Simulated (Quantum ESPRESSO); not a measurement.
# TiTe2 (P-3m1): a volume series of phonon spectra, part 4 of 8

Wanted: mode Grüneisen parameters of TiTe2 and a free-energy fit over volumes.

Quantum ESPRESSO 7.5; DFT PBE, scalar-relativistic, plane waves, GBRV ultrasoft pseudopotentials.

So far. Step 3 (Finding the static equilibrium): After the last step pw.x solved the final cell once more on a basis chosen for it, which moves the energy without moving the atoms. Step 4 (Ground state at this cell): On a basis chosen for the relaxed cell the pressure is -0.0033 GPa, small enough for phonons.

## 5. A displaced supercell

One atom (for the harmonic constants) or a pair of atoms (for the cubic ones) is moved by a few hundredths of an ångström; the forces on all atoms give a column of force constants. The threshold is tight because the forces are small.

System of this step: TiTe2. The cell holds 12 atoms: 4 Ti and 8 Te. Its edges and angles: a = 7.555 Å, b = 7.555 Å, c = 6.821 Å, α = 90.0°, β = 90.0°, γ = 120.0°. It derives from TiTe2, repeated 2×2×1.

Contents of disp-00002.in:

```
&CONTROL
  calculation = 'scf'
  prefix      = 'x'
  outdir      = './tmp'
  pseudo_dir  = './pseudo'
  tprnfor     = .true.
  disk_io     = 'none'
/
&SYSTEM
  ibrav       = 0
  nat         = 12
  ntyp        = 2
  ecutwfc     = 40.0
  ecutrho     = 240.0
  occupations = 'smearing'
  smearing    = 'mv'
  degauss     = 0.02
/
&ELECTRONS
  conv_thr         = 1.0d-11
  mixing_beta      = 0.7
  electron_maxstep = 100
/
ATOMIC_SPECIES
 Ti     47.8670  Ti.upf
 Te    127.6000  Te.upf
CELL_PARAMETERS angstrom
     7.554625190    0.000000000    0.000000000
    -3.777312595    6.542497330    0.000000000
     0.000000000    0.000000000    6.821277665
ATOMIC_POSITIONS crystal
 Ti     0.000000000   0.000000000   0.000000000
 Ti     0.500000000   0.000000000   0.000000000
 Ti     0.000000000   0.500000000   0.000000000
 Ti     0.500000000   0.500000000   0.000000000
 Te     0.335298256   0.166666667   0.254997878
 Te     0.833333333   0.166666667   0.253032955
 Te     0.333333333   0.666666667   0.253032955
 Te     0.833333333   0.666666667   0.253032955
 Te     0.166666667   0.333333333   0.746967045
 Te     0.666666667   0.333333333   0.746967045
 Te     0.166666667   0.833333333   0.746967045
 Te     0.666666667   0.833333333   0.746967045
K_POINTS automatic
 5 5 5 0 0 0
```

On the command line:

```
$ OMP_NUM_THREADS=1 mpirun -n 2 pw.x -nk 2 -in disp-00002.in > disp-00002.out
```

The log of the run:

```text
[banner, memory and clock lines left out]
Program PWSCF v.7.5

     G-vector sticks info

     bravais-lattice index     =            0
     lattice parameter (alat)  =      14.2762  a.u.
     unit-cell volume          =    2275.1959 (a.u.)^3
     number of atoms/cell      =           12
     number of atomic types    =            2
     number of electrons       =        96.00
     number of Kohn-Sham states=           58
     kinetic-energy cutoff     =      40.0000  Ry
     charge density cutoff     =     240.0000  Ry
     scf convergence threshold =      1.0E-11
     mixing beta               =       0.7000
     number of iterations used =            8  plain     mixing
     Exchange-correlation= SLA  PW   PBE  PBE
                           (   1   4   3   4   0   0   0)

     celldm(1)=  14.276173  celldm(2)=   0.000000  celldm(3)=   0.000000
     celldm(4)=   0.000000  celldm(5)=   0.000000  celldm(6)=   0.000000

     crystal axes: (cart. coord. in units of alat)
               a(1) = (   1.000000   0.000000   0.000000 )
               a(2) = (  -0.500000   0.866025   0.000000 )
               a(3) = (   0.000000   0.000000   0.902927 )

     reciprocal axes: (cart. coord. in units 2 pi/alat)
               b(1) = (  1.000000  0.577350 -0.000000 )
               b(2) = (  0.000000  1.154701  0.000000 )
               b(3) = (  0.000000 -0.000000  1.107509 )

     PseudoPot. # 1 for Ti read from file:
     ./pseudo/Ti.upf
     Pseudo is Ultrasoft + core correction, Zval = 12.0
     Using radial grid of  851 points,  6 beta functions with:
                l(1) =   0
                l(2) =   0
                l(3) =   1
                l(4) =   1
                l(5) =   2
                l(6) =   2
     Q(r) pseudized with  6 coefficients,  rinner =    1.000   1.000   1.000
                                                       1.000   1.000

     PseudoPot. # 2 for Te read from file:
     ./pseudo/Te.upf
     Pseudo is Ultrasoft + core correction, Zval =  6.0
     Using radial grid of  891 points,  5 beta functions with:
                l(1) =   0
                l(2) =   0
                l(3) =   1
                l(4) =   1
                l(5) =   2
     Q(r) pseudized with  6 coefficients,  rinner =    1.800   1.800   1.800
                                                       1.800   1.800

     atomic species   valence    mass     pseudopotential
     Ti               12.00    47.86700     Ti( 1.00)
     Te                6.00   127.60000     Te( 1.00)

     No symmetry found

   Cartesian axes

     site n.     atom                  positions (alat units)
         1        Ti     tau(   1) = (   0.0000000   0.0000000   0.0000000  )
         2        Ti     tau(   2) = (   0.5000000   0.0000000   0.0000000  )
         3        Ti     tau(   3) = (  -0.2500000   0.4330127   0.0000000  )
         4        Ti     tau(   4) = (   0.2500000   0.4330127   0.0000000  )
         5        Te     tau(   5) = (   0.2519649   0.1443376   0.2302446  )
         6        Te     tau(   6) = (   0.7500000   0.1443376   0.2284704  )
         7        Te     tau(   7) = (  -0.0000000   0.5773503   0.2284704  )
         8        Te     tau(   8) = (   0.5000000   0.5773503   0.2284704  )
         9        Te     tau(   9) = (   0.0000000   0.2886751   0.6744570  )
        10        Te     tau(  10) = (   0.5000000   0.2886751   0.6744570  )
        11        Te     tau(  11) = (  -0.2500000   0.7216878   0.6744570  )
        12        Te     tau(  12) = (   0.2500000   0.7216878   0.6744570  )

     number of k points=    63  Marzari-Vanderbilt smearing, width (Ry)=  0.0200
                       cart. coord. in units 2pi/alat
        k(    1) = (   0.0000000   0.0000000   0.0000000), wk =   0.0160000
        k(    2) = (   0.0000000   0.0000000   0.2215018), wk =   0.0320000
        k(    3) = (   0.0000000   0.0000000   0.4430035), wk =   0.0320000
        k(    4) = (   0.0000000   0.2309401   0.0000000), wk =   0.0320000
        k(    5) = (   0.0000000   0.2309401   0.2215018), wk =   0.0320000
        k(    6) = (   0.0000000   0.2309401   0.4430035), wk =   0.0320000
        k(    7) = (   0.0000000   0.4618802   0.0000000), wk =   0.0320000
        k(    8) = (   0.0000000   0.4618802   0.2215018), wk =   0.0320000
        k(    9) = (   0.0000000   0.4618802   0.4430035), wk =   0.0320000
        k(   10) = (   0.2000000   0.3464102   0.0000000), wk =   0.0320000
        k(   11) = (   0.2000000   0.3464102   0.2215018), wk =   0.0320000
        k(   12) = (   0.2000000   0.3464102   0.4430035), wk =   0.0320000
        k(   13) = (   0.2000000   0.5773503   0.0000000), wk =   0.0320000
        k(   14) = (   0.2000000   0.5773503   0.2215018), wk =   0.0320000
        k(   15) = (   0.2000000   0.5773503   0.4430035), wk =   0.0320000
        k(   16) = (  -0.2000000   0.1154701   0.0000000), wk =   0.0320000
[...]
k(   56) = (   0.6000000   0.1154701   0.2215018), wk =   0.0320000
        k(   57) = (  -0.6000000  -0.1154701   0.2215018), wk =   0.0320000
        k(   58) = (   0.4000000  -0.4618802   0.2215018), wk =   0.0320000
        k(   59) = (  -0.2000000  -0.5773503   0.4430035), wk =   0.0320000
        k(   60) = (  -0.4000000   0.4618802   0.4430035), wk =   0.0320000
        k(   61) = (   0.6000000   0.1154701   0.4430035), wk =   0.0320000
        k(   62) = (  -0.6000000  -0.1154701   0.4430035), wk =   0.0320000
        k(   63) = (   0.4000000  -0.4618802   0.4430035), wk =   0.0320000

     Dense  grid:   142917 G-vectors     FFT dimensions: (  72,  72,  64)

     Smooth grid:    77691 G-vectors     FFT dimensions: (  60,  60,  54)

     Check: negative core charge=   -0.000001

     Initial potential from superposition of free atoms

     starting charge      91.9981, renormalised to      96.0000

     negative rho (up, down):  6.457E-03 0.000E+00
     Starting wfcs are   72 randomized atomic wfcs

     per-process dynamical memory:   389.2 Mb

     Self-consistent Calculation

     iteration #  1     ecut=    40.00 Ry     beta= 0.70
     Davidson diagonalization with overlap
     ethr =  1.00E-02,  avg # of iterations =  2.0

     negative rho (up, down):  4.139E-03 0.000E+00

     total energy              =    -687.39982492 Ry
     estimated scf accuracy    <       3.26509644 Ry

     iteration #  2     ecut=    40.00 Ry     beta= 0.70
     Davidson diagonalization with overlap
     ethr =  3.40E-03,  avg # of iterations =  6.1

     negative rho (up, down):  4.904E-03 0.000E+00

     total energy              =    -687.24724069 Ry
[...]
8.5979   8.7763

          k = 0.0000 0.2309 0.2215 (  9725 PWs)   bands (ev):

[...]
8.6021   8.7478

          k = 0.0000 0.2309 0.4430 (  9742 PWs)   bands (ev):

[...]
8.7437   8.7452

          k = 0.0000 0.4619 0.0000 (  9719 PWs)   bands (ev):

[...]
8.6085   8.6699

          k = 0.0000 0.4619 0.2215 (  9709 PWs)   bands (ev):

[...]
8.6401   8.6908

          k = 0.0000 0.4619 0.4430 (  9730 PWs)   bands (ev):

[...]
8.6969   8.6988

          k = 0.2000 0.3464 0.0000 (  9700 PWs)   bands (ev):

[...]
8.6398   8.7245

          k = 0.2000 0.3464 0.2215 (  9716 PWs)   bands (ev):

[...]
8.6936   8.7070

          k = 0.2000 0.3464 0.4430 (  9725 PWs)   bands (ev):

[...]
8.6354   8.7555

          k = 0.2000 0.5774 0.0000 (  9670 PWs)   bands (ev):

[...]
8.6734   8.7049

          k = 0.2000 0.5774 0.2215 (  9715 PWs)   bands (ev):

[...]
8.6348   8.7375

          k = 0.2000 0.5774 0.4430 (  9708 PWs)   bands (ev):

[...]
k =-0.2000 0.1155 0.0000 (  9719 PWs)   bands (ev):

[...]
k = 0.2000 0.1155 0.0000 (  9719 PWs)   bands (ev):

[...]
k = 0.0000-0.2309 0.2215 (  9725 PWs)   bands (ev):

[...]
k =-0.2000 0.1155 0.2215 (  9725 PWs)   bands (ev):

[...]
k = 0.2000 0.1155 0.2215 (  9725 PWs)   bands (ev):

[...]
k =-0.2000-0.1155 0.2215 (  9725 PWs)   bands (ev):

[...]
k = 0.2000-0.1155 0.2215 (  9725 PWs)   bands (ev):

[...]
k = 0.0000-0.2309 0.4430 (  9742 PWs)   bands (ev):

[...]
k =-0.2000 0.1155 0.4430 (  9742 PWs)   bands (ev):

[...]
k = 0.2000 0.1155 0.4430 (  9742 PWs)   bands (ev):

[...]
k =-0.2000-0.1155 0.4430 (  9742 PWs)   bands (ev):

[...]
k = 0.2000-0.1155 0.4430 (  9742 PWs)   bands (ev):

[...]
k =-0.4000 0.2309 0.0000 (  9719 PWs)   bands (ev):

[...]
k = 0.4000 0.2309 0.0000 (  9719 PWs)   bands (ev):

[...]
k = 0.0000-0.4619 0.2215 (  9709 PWs)   bands (ev):

[...]
k =-0.4000 0.2309 0.2215 (  9709 PWs)   bands (ev):

[...]
k = 0.4000 0.2309 0.2215 (  9709 PWs)   bands (ev):

[...]
k =-0.4000-0.2309 0.2215 (  9709 PWs)   bands (ev):

[...]
k = 0.4000-0.2309 0.2215 (  9709 PWs)   bands (ev):

[...]
k = 0.0000-0.4619 0.4430 (  9730 PWs)   bands (ev):

[...]
k =-0.4000 0.2309 0.4430 (  9730 PWs)   bands (ev):

[...]
k = 0.4000 0.2309 0.4430 (  9730 PWs)   bands (ev):

[...]
k =-0.4000-0.2309 0.4430 (  9730 PWs)   bands (ev):

[...]
k = 0.4000-0.2309 0.4430 (  9730 PWs)   bands (ev):

[...]
k =-0.2000 0.3464 0.0000 (  9700 PWs)   bands (ev):

[...]
k = 0.4000-0.0000 0.0000 (  9700 PWs)   bands (ev):

[...]
k =-0.2000-0.3464 0.2215 (  9716 PWs)   bands (ev):

[...]
k =-0.2000 0.3464-0.2215 (  9716 PWs)   bands (ev):

[...]
k = 0.2000-0.3464-0.2215 (  9716 PWs)   bands (ev):

[...]
k = 0.4000-0.0000 0.2215 (  9716 PWs)   bands (ev):

[...]
k =-0.4000 0.0000 0.2215 (  9716 PWs)   bands (ev):

[...]
k =-0.2000-0.3464 0.4430 (  9725 PWs)   bands (ev):

[...]
k =-0.2000 0.3464-0.4430 (  9725 PWs)   bands (ev):

[...]
k = 0.2000-0.3464-0.4430 (  9725 PWs)   bands (ev):

[...]
k = 0.4000-0.0000 0.4430 (  9725 PWs)   bands (ev):

[...]
k =-0.4000 0.0000 0.4430 (  9725 PWs)   bands (ev):

[...]
k =-0.4000 0.4619 0.0000 (  9670 PWs)   bands (ev):

[...]
k = 0.6000 0.1155 0.0000 (  9670 PWs)   bands (ev):

[...]
k =-0.2000-0.5774 0.2215 (  9715 PWs)   bands (ev):

[...]
k =-0.4000 0.4619 0.2215 (  9715 PWs)   bands (ev):

[...]
k = 0.6000 0.1155 0.2215 (  9715 PWs)   bands (ev):

[...]
8.6348   8.7363

          k =-0.6000-0.1155 0.2215 (  9715 PWs)   bands (ev):

[...]
8.6346   8.7361

          k = 0.4000-0.4619 0.2215 (  9715 PWs)   bands (ev):

[...]
8.6345   8.7773

          k =-0.2000-0.5774 0.4430 (  9708 PWs)   bands (ev):

[...]
8.5534   8.8002

          k =-0.4000 0.4619 0.4430 (  9708 PWs)   bands (ev):

[...]
8.5536   8.8006

          k = 0.6000 0.1155 0.4430 (  9708 PWs)   bands (ev):

[...]
8.5533   8.7989

          k =-0.6000-0.1155 0.4430 (  9708 PWs)   bands (ev):

[...]
7.8030   7.8805   8.0220   8.2475   8.3210   8.3318   8.4358   8.5417
     8.5533   8.7992

          k = 0.4000-0.4619 0.4430 (  9708 PWs)   bands (ev):

   -50.1871 -50.1841 -50.1824 -50.1809 -26.4659 -26.4616 -26.4581 -26.4560
   -26.4533 -26.4445 -26.4408 -26.4383 -26.3927 -26.3897 -26.3891 -26.3854
    -3.9401  -3.9223  -3.5858  -3.5668  -3.5504  -3.3162  -2.9841  -2.9445
     3.2618   3.4417   3.5507   3.7460   3.7564   3.7884   3.9616   4.2547
     4.2847   4.5165   4.9372   4.9862   5.0350   5.3562   5.4657   5.4731
     5.5854   5.6734   5.6836   5.9369   5.9803   6.1086   6.2630   6.4078
     7.8015   7.8791   8.0230   8.2481   8.3197   8.3314   8.4368   8.5444
     8.5536   8.8009

     the Fermi energy is     7.3324 ev

!    total energy              =    -689.61655024 Ry
     estimated scf accuracy    <          2.1E-12 Ry
     smearing contrib. (-TS)   =      -0.00002375 Ry
     internal energy E=F+TS    =    -689.61652649 Ry

     The total energy is F=E-TS. E is the sum of the following terms:
     one-electron contribution =    -354.89125220 Ry
     hartree contribution      =     206.70086277 Ry
     xc contribution           =    -187.74267775 Ry
     ewald contribution        =    -353.68345932 Ry

     convergence has been achieved in  25 iterations

     negative rho (up, down):  4.913E-03 0.000E+00

     Forces acting on atoms (cartesian axes, Ry/au):

     atom    1 type  1   force =     0.00096646    0.00051468    0.00135803
     atom    2 type  1   force =    -0.00044257    0.00029075    0.00026544
     atom    3 type  1   force =     0.00038245    0.00000126    0.00011597
     atom    4 type  1   force =     0.00006819   -0.00082941    0.00083338
     atom    5 type  2   force =    -0.00288050    0.00002573   -0.00374914
     atom    6 type  2   force =     0.00089552    0.00001640   -0.00033756
     atom    7 type  2   force =     0.00014294   -0.00043622   -0.00035179
     atom    8 type  2   force =     0.00016694    0.00041877   -0.00032591
     atom    9 type  2   force =     0.00017553   -0.00006543    0.00066933
     atom   10 type  2   force =    -0.00002647   -0.00005179    0.00045404
     atom   11 type  2   force =     0.00006271    0.00011709    0.00056125
     atom   12 type  2   force =     0.00048880   -0.00000184    0.00050696

     Total force =     0.005511     Total SCF correction =     0.000003
     Message from routine punch:
     Nothing written, as per user request (disk_io='none')
```

Elapsed: 14 min, on 2 MPI ranks of Arm Neoverse V2, shared host; 29 min of CPU time.

Force by atom:

```
atom  x (eV/Å)  y (eV/Å)  z (eV/Å)   size
 Ti1     0.025     0.013     0.035  0.045
 Ti2    -0.011     0.007     0.007  0.015
 Ti3     0.010     0.000     0.003  0.010
 Ti4     0.002    -0.021     0.021  0.030
 Te5    -0.074     0.001    -0.096  0.122
 Te6     0.023     0.000    -0.009  0.025
 Te7     0.004    -0.011    -0.009  0.015
 Te8     0.004     0.011    -0.008  0.014
 Te9     0.005    -0.002     0.017  0.018
Te10    -0.001    -0.001     0.012  0.012
Te11     0.002     0.003     0.014  0.015
Te12     0.013     0.000     0.013  0.018
```

## 6. A displaced supercell

One atom (for the harmonic constants) or a pair of atoms (for the cubic ones) is moved by a few hundredths of an ångström; the forces on all atoms give a column of force constants. The threshold is tight because the forces are small.

disp-00001.in, as its differences from disp-00002.in of step 5:

```diff
@@ -31,3 +31,3 @@
 ATOMIC_POSITIONS crystal
- Ti     0.000000000   0.000000000   0.000000000
+ Ti     0.001964923   0.000000000   0.001964923
  Ti     0.500000000   0.000000000   0.000000000
@@ -35,3 +35,3 @@
  Ti     0.500000000   0.500000000   0.000000000
- Te     0.335298256   0.166666667   0.254997878
+ Te     0.333333333   0.166666667   0.253032955
  Te     0.833333333   0.166666667   0.253032955
```

On the command line:

```
$ OMP_NUM_THREADS=1 mpirun -n 2 pw.x -nk 2 -in disp-00001.in > disp-00001.out
```

The log of the run:

```text
[banner, memory and clock lines left out]
Program PWSCF v.7.5

     G-vector sticks info

     bravais-lattice index     =            0
     lattice parameter (alat)  =      14.2762  a.u.
     unit-cell volume          =    2275.1959 (a.u.)^3
     number of atoms/cell      =           12
     number of atomic types    =            2
     number of electrons       =        96.00
     number of Kohn-Sham states=           58
[...]
atom    2 type  1   force =     0.00129514   -0.00042743   -0.00047393
     atom    3 type  1   force =     0.00014132   -0.00066617   -0.00006367
[...]
atom   11 type  2   force =    -0.00023110    0.00017158    0.00033862
     atom   12 type  2   force =     0.00076041    0.00039904    0.00189643

     Total force =     0.006230     Total SCF correction =     0.000002
     Message from routine punch:
     Nothing written, as per user request (disk_io='none')
[key lines of the parts left out:]
!    total energy              =    -689.61655285 Ry
the Fermi energy is     7.3320 ev
convergence has been achieved in  26 iterations
```

Run time: 15 min. Hardware: 2 MPI ranks; 30 min of CPU time.

[end of part 4 of 8]

[Logs are printed without paths, hosts, clocks, repeated set-up lines and the standing remarks that a program may print on its own settings, such as how far it seeks lower states.]

[Hosts, paths, dates, database ids (printed as entryN), source tags and the programs' standing remarks are cut or masked in the printed files.]

[A step with changed settings may run another functional than the one named; its input shows which.]

[Pressures of single members of a volume series are the stress at the run's cutoff; with an incomplete basis they can lie off −dE/dV of the same runs, and they are not shown converged.]
